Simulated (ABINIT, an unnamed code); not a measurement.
# CdCl2 (P-4m2): one start, several treatments of the self-energy

Wanted: the gap of CdCl2 (P-4m2) under several approximations, with cost.

Main program and level: ABINIT 10.8.3; LDA and many-body steps on it, plane waves.

This is a report of a sequence of runs, with most program output left out.

### 1. The starting structure

Symmetry: P-4m2, No. 115, tetragonal system. Conventional cell: a = 4.077 Å, b = 4.077 Å, c = 5.347 Å, α = 90.00°, β = 90.00°, γ = 90.00°. Nearest to Cd lie 4 Cl at 2.49 Å. Nearest to Cl lie 2 Cd at 2.49 Å. Farther neighbours and most contacts between anions are not listed.

The cell and positions are those that the Materials Project relaxed with its own functionals (PBE, PBE+U or r2SCAN), kept fixed.

### 2. Empty states on the mesh, 2×2×2 mesh, 177 bands

This step: ABINIT 10.8.3; DFT, LDA, plane waves, norm-conserving pseudopotentials.

The sums over transitions need many empty states on a uniform mesh; this step solves for them.

Contents of run.abi:

```
acell 3*1.0 Angstrom
rprim 
  4.077075690000 0.000000000000 0.000000000000
  0.000000000000 4.077075690000 0.000000000000
  0.000000000000 0.000000000000 5.346555530000
ntypat 2
znucl 48 17
natom 3
typat 1 2 2
xred 
  0.500000000000 0.500000000000 0.500000000000
  0.000000000000 0.500000000000 0.231148640000
  0.500000000000 0.000000000000 0.768851360000
pp_dirpath "pseudos"
pseudos "Cd.upf, Cl.upf"
ecut 47
ngkpt 2 2 2
nshiftk 1
shiftk 0 0 0
kptopt 1
chksymbreak 0
iscf -2
irdden 1
istwfk *1
nband 177
nbdbuf 16
tolwfr 1e-09
nstep 60
prtvol 0
indata_prefix "in"
outdata_prefix "out"
tmpdata_prefix "tmp"
```

On the command line:

```bash
$ OMP_NUM_THREADS=1 mpirun -n 4 abinit run.abi > log
```

The job ended after 3.1 min (4 MPI ranks of Intel Xeon Platinum 8488C (Sapphire Rapids), shared host; peak memory 0.53 GiB; 13 min of CPU time).

Numbers from this step:

| Quantity | Value |
| --- | --- |
| gap | 2.710 eV |
| k of the valence top | 0, 0, 0 |
| k of the conduction bottom | 0, 0, 0 |
| least direct gap | 2.710 eV |
| k points computed | 6 |
| lowest point of the top converged band, above the valence top | 74.8027 eV |

On this mesh the gap is 2.710 eV.

The density comes from a self-consistent run that is not shown.

### 3. Screening, 2×2×2 mesh, 75 bands, screening to 114.3 eV

The RPA dielectric matrix is built and inverted for each q.

This step: RPA screening on LDA, plane waves, norm-conserving pseudopotentials.

Changes to run.abi since step 2:

```diff
@@ -21,10 +21,11 @@
 chksymbreak 0
-iscf -2
-irdden 1
 istwfk *1
-nband 177
-nbdbuf 16
-tolwfr 1e-09
-nstep 60
-prtvol 0
+occopt 1
+irdwfk 1
+optdriver 3
+nband 75
+ecuteps 4.2
+inclvkb 2
+awtr 1
+symchi 1
 indata_prefix "in"
```

Run time: 19 s. Hardware: 4 MPI ranks; peak memory 1.1 GiB; 75 s of CPU time.

Numbers from this step:

- ε∞ with local fields, on this mesh, along the program's q direction: 3.976
- the same without local fields: 4.652
- plasma frequency: 22.97 eV
- plane waves in the screening matrix: 245

Local fields lower ε∞ by 15 %. On a Γ-centred mesh this coarse the value itself is usually too large, while a short band sum pulls it down.

### 4. G0W0, Godby-Needs plasmon pole

The self-energy is evaluated for the states that the input lists, and the levels follow from it, in one-shot runs by the linearised quasiparticle equation.

This step: G0W0 on LDA, plane waves, norm-conserving pseudopotentials.

Changes to run.abi since step 3:

```diff
@@ -24,8 +24,15 @@
 irdwfk 1
-optdriver 3
+optdriver 4
 nband 75
+gwcalctyp 0
+ecutsigx 47
+symsigma 1
+nkptgw 1
+kptgw 
+  0.0000000000 0.0000000000 0.0000000000
+bdgw 
+  16 19
 ecuteps 4.2
-inclvkb 2
-awtr 1
-symchi 1
+irdscr 1
+ppmodel 1
 indata_prefix "in"
```

The job ended after 4.2 s (4 MPI ranks; peak memory 0.73 GiB).

Numbers from this step:

| Item | Value |
| --- | --- |
| G0W0 gap on the points computed | 5.161 eV |
| starting gap on the mesh | 2.710 eV |
| k of the valence top | 0, 0, 0 |
| k of the conduction bottom | 0, 0, 0 |
| Z at the valence top | 0.79 |
| Z at the conduction bottom | 0.83 |
| least direct G0W0 gap on the computed points | 5.161 eV |

The gap on the mesh goes from 2.71 eV to 5.16 eV, a correction of +2.45 eV.

### 5. G0W0, Engel-Farid plasmon pole

Changes to run.abi since step 4:

```diff
@@ -36,3 +36,3 @@
 irdscr 1
-ppmodel 1
+ppmodel 4
 indata_prefix "in"
```

Elapsed: 3.8 s, on 4 MPI ranks; peak memory 0.7 GiB; 14 s of CPU time.

Numbers from this step:

| Property | Result |
| --- | --- |
| G0W0 gap on the points computed | 5.169 eV |
| starting gap on the mesh | 2.710 eV |
| k of the valence top | 0, 0, 0 |
| k of the conduction bottom | 0, 0, 0 |
| Z at the valence top | 0.799 |
| Z at the conduction bottom | 0.839 |
| least direct G0W0 gap on the computed points | 5.169 eV |

Against G0W0 in ABINIT (2×2×2 mesh, 75 bands, screening to 114.3 eV, Godby-Needs plasmon pole), the gap moves by +0.008 eV.

### 6. G0W0, von der Linden-Horsch plasmon pole

Changes to run.abi since step 5:

```diff
@@ -36,3 +36,3 @@
 irdscr 1
-ppmodel 4
+ppmodel 3
 indata_prefix "in"
```

Wall time 3.9 s (4 MPI ranks); peak memory 0.69 GiB; 15 s of CPU time.

This step gave:

| Property | Result |
| --- | --- |
| G0W0 gap on the points computed | 5.289 eV |
| starting gap on the mesh | 2.710 eV |
| k of the valence top | 0, 0, 0 |
| k of the conduction bottom | 0, 0, 0 |
| least direct G0W0 gap on the computed points | 5.289 eV |

Against G0W0 in ABINIT (2×2×2 mesh, 75 bands, screening to 114.3 eV, Godby-Needs plasmon pole), the gap moves by +0.128 eV.

### 7. One-shot COHSEX

This step: one-shot COHSEX on LDA, plane waves, norm-conserving pseudopotentials.

Changes to run.abi since step 6:

```diff
@@ -26,3 +26,3 @@
 nband 75
-gwcalctyp 0
+gwcalctyp 7
 ecutsigx 47
@@ -36,3 +36,2 @@
 irdscr 1
-ppmodel 3
 indata_prefix "in"
```

Run time: 2.7 s. Hardware: 4 MPI ranks; peak memory 0.21 GiB; 9.8 s of CPU time.

This step gave:

```yaml
quasiparticle_gap_on_the_points_computed: 6.313 eV
starting_gap_on_the_mesh: 2.710 eV
k_of_the_valence_top: 0, 0, 0
k_of_the_conduction_bottom: 0, 0, 0
least_direct_quasiparticle_gap_on_the_computed_points: 6.313 eV
```

Against G0W0 in ABINIT (2×2×2 mesh, 75 bands, screening to 114.3 eV, Godby-Needs plasmon pole), the gap moves by +1.152 eV.

### 8. One-shot Hartree-Fock

This step: one-shot Hartree-Fock on LDA, plane waves, norm-conserving pseudopotentials.

Changes to run.abi since step 7:

```diff
@@ -25,4 +25,4 @@
 optdriver 4
-nband 75
-gwcalctyp 7
+nband 21
+gwcalctyp 5
 ecutsigx 47
@@ -34,4 +34,4 @@
   16 19
-ecuteps 4.2
-irdscr 1
+ixc_sigma 40
+fftgw 31
 indata_prefix "in"
```

Wall time 2.6 s (4 MPI ranks); peak memory 0.19 GiB; 9.6 s of CPU time.

This step gave:

* quasiparticle gap on the points computed: 11.70 eV
* starting gap on the mesh: 2.710 eV
* k of the valence top: 0, 0, 0
* k of the conduction bottom: 0, 0, 0
* least direct quasiparticle gap on the computed points: 11.70 eV

Against G0W0 in ABINIT (2×2×2 mesh, 75 bands, screening to 114.3 eV, Godby-Needs plasmon pole), the gap moves by +6.534 eV.

### 9. Screening, 2×2×2 mesh, 75 bands, screening to 114.3 eV

This step: RPA screening on LDA, plane waves, norm-conserving pseudopotentials.

Changes to run.abi since step 8:

```diff
@@ -24,14 +24,14 @@
 irdwfk 1
-optdriver 4
-nband 21
-gwcalctyp 5
-ecutsigx 47
-symsigma 1
-nkptgw 1
-kptgw 
-  0.0000000000 0.0000000000 0.0000000000
-bdgw 
-  16 19
-ixc_sigma 40
-fftgw 31
+optdriver 3
+nband 75
+ecuteps 4.2
+inclvkb 2
+awtr 1
+symchi 1
+gwcalctyp 2
+nfreqre 16
+freqremax 40 eV
+nfreqim 8
+spmeth 1
+nomegasf 120
 indata_prefix "in"
```

The job ended after 22 s (4 MPI ranks; peak memory 1.5 GiB).

This step gave:

```yaml
eps_infinity_with_local_fields_on_this_mesh_along_the_program_s_q_direction: 4.041
the_same_without_local_fields: 4.731
plasma_frequency: 22.97 eV
plane_waves_in_the_screening_matrix: 245
```

### 10. G0W0, contour deformation

This step: G0W0 on LDA, plane waves, norm-conserving pseudopotentials.

Changes to run.abi since step 9:

```diff
@@ -24,14 +24,14 @@
 irdwfk 1
-optdriver 3
+optdriver 4
 nband 75
+gwcalctyp 2
+ecutsigx 47
+symsigma 1
+nkptgw 1
+kptgw 
+  0.0000000000 0.0000000000 0.0000000000
+bdgw 
+  16 19
 ecuteps 4.2
-inclvkb 2
-awtr 1
-symchi 1
-gwcalctyp 2
-nfreqre 16
-freqremax 40 eV
-nfreqim 8
-spmeth 1
-nomegasf 120
+irdscr 1
 indata_prefix "in"
```

Elapsed: 3.6 s, on 4 MPI ranks; peak memory 0.93 GiB; 13 s of CPU time.

This step gave:

```
G0W0 gap on the points computed              : 4.990 eV
starting gap on the mesh                     : 2.710 eV
k of the valence top                         : 0, 0, 0
k of the conduction bottom                   : 0, 0, 0
least direct G0W0 gap on the computed points : 4.990 eV
```

Against G0W0 in ABINIT (2×2×2 mesh, 75 bands, screening to 114.3 eV, Godby-Needs plasmon pole), the gap moves by −0.171 eV.

### 11. Side by side

Times are wall times on 4 MPI ranks of Intel Xeon Platinum 8488C (Sapphire Rapids), shared host, good to a factor of about two. A run's time includes the screening step that it read.

```
                                     run   mesh  bands  screening cutoff (eV)  DFT gap (eV)  gap on the mesh (eV)  direct (eV)  ε∞ used   time
          G0W0, Godby-Needs plasmon pole  2×2×2     75                  114.3         2.710                 5.161        5.161     3.98   23 s
          G0W0, Engel-Farid plasmon pole  2×2×2     75                  114.3         2.710                 5.169        5.169     3.98   23 s
G0W0, von der Linden-Horsch plasmon pole  2×2×2     75                  114.3         2.710                 5.289        5.289     3.98   23 s
                         one-shot COHSEX  2×2×2     75                  114.3         2.710                 6.313        6.313     3.98   22 s
                   one-shot Hartree-Fock  2×2×2      -                      -         2.710                11.695       11.695        -  2.6 s
               G0W0, contour deformation  2×2×2     75                  114.3         2.710                 4.990        4.990     4.04   26 s
```

### 12. Outcome

| Property | Result |
| --- | --- |
| G0W0, Godby-Needs plasmon pole | 5.161 eV |
| G0W0, Engel-Farid plasmon pole | 5.169 eV |
| G0W0, von der Linden-Horsch plasmon pole | 5.289 eV |
| one-shot COHSEX | 6.313 eV |
| one-shot Hartree-Fock | 11.695 eV |
| G0W0, contour deformation | 4.990 eV |
| known limits | not at the basis limit; d shell near the gap, gap tends to lie low; no spin-orbit coupling; coarse k mesh |

**Reading.** G0W0, Engel-Farid plasmon pole: +0.008 eV against G0W0, Godby-Needs plasmon pole. G0W0, von der Linden-Horsch plasmon pole: +0.128 eV against G0W0, Godby-Needs plasmon pole. One-shot COHSEX: +1.152 eV against G0W0, Godby-Needs plasmon pole. One-shot Hartree-Fock: +6.534 eV against G0W0, Godby-Needs plasmon pole. G0W0, contour deformation: −0.171 eV against G0W0, Godby-Needs plasmon pole. Bare exchange alone opens the gap to 11.70 eV; against G0W0, correlation takes back 6.53 eV. Static COHSEX lies above G0W0: it lacks the factor Z and overstates the Coulomb hole of the filled states. Bands and cutoff are finite, so the gap is not at the basis limit. The miss can reach some tenths of an eV and take either sign; the mesh is an error of its own. In the G0W0 runs levels were corrected at 1 k point alone, so a gap called «on the mesh» is the least over those, and an edge elsewhere would be missed. The 2×2×2 mesh is coarse for this cell, which bears on the long-range parts of exchange and screening. A d shell, filled or nearly so, lies near the gap. One-shot GW converges very slowly in bands there, not always from below, and on a semilocal start the gap tends to come out low; starts rich in exact exchange can overshoot instead. The many-body steps are scalar-relativistic: spin-orbit coupling is not in them.

[Paths, hosts, dates, memory and timing lines, banners, echoed tables and standing remarks are left out of the program output.]

[Logs are printed without paths, hosts, clocks, repeated set-up lines and the standing remarks that a program may print on its own settings, such as how far it seeks lower states.]

[Runs of the session that timed out or met a known fault of the program may be left out.]

[Hosts, paths, dates, database ids (printed as entryN), source tags and the programs' standing remarks are cut or masked in the printed files.]

[G0W0 gaps are taken among the corrected bands and points alone; a level outside them can change the order at an edge.]

[Where the unnamed code stands beside ABINIT at settings called matched, ABINIT's density can come from a denser mesh and the files from another edition; pairs whose starting gaps differed by over 0.03 eV were left out, so agreement reads better than it is.]
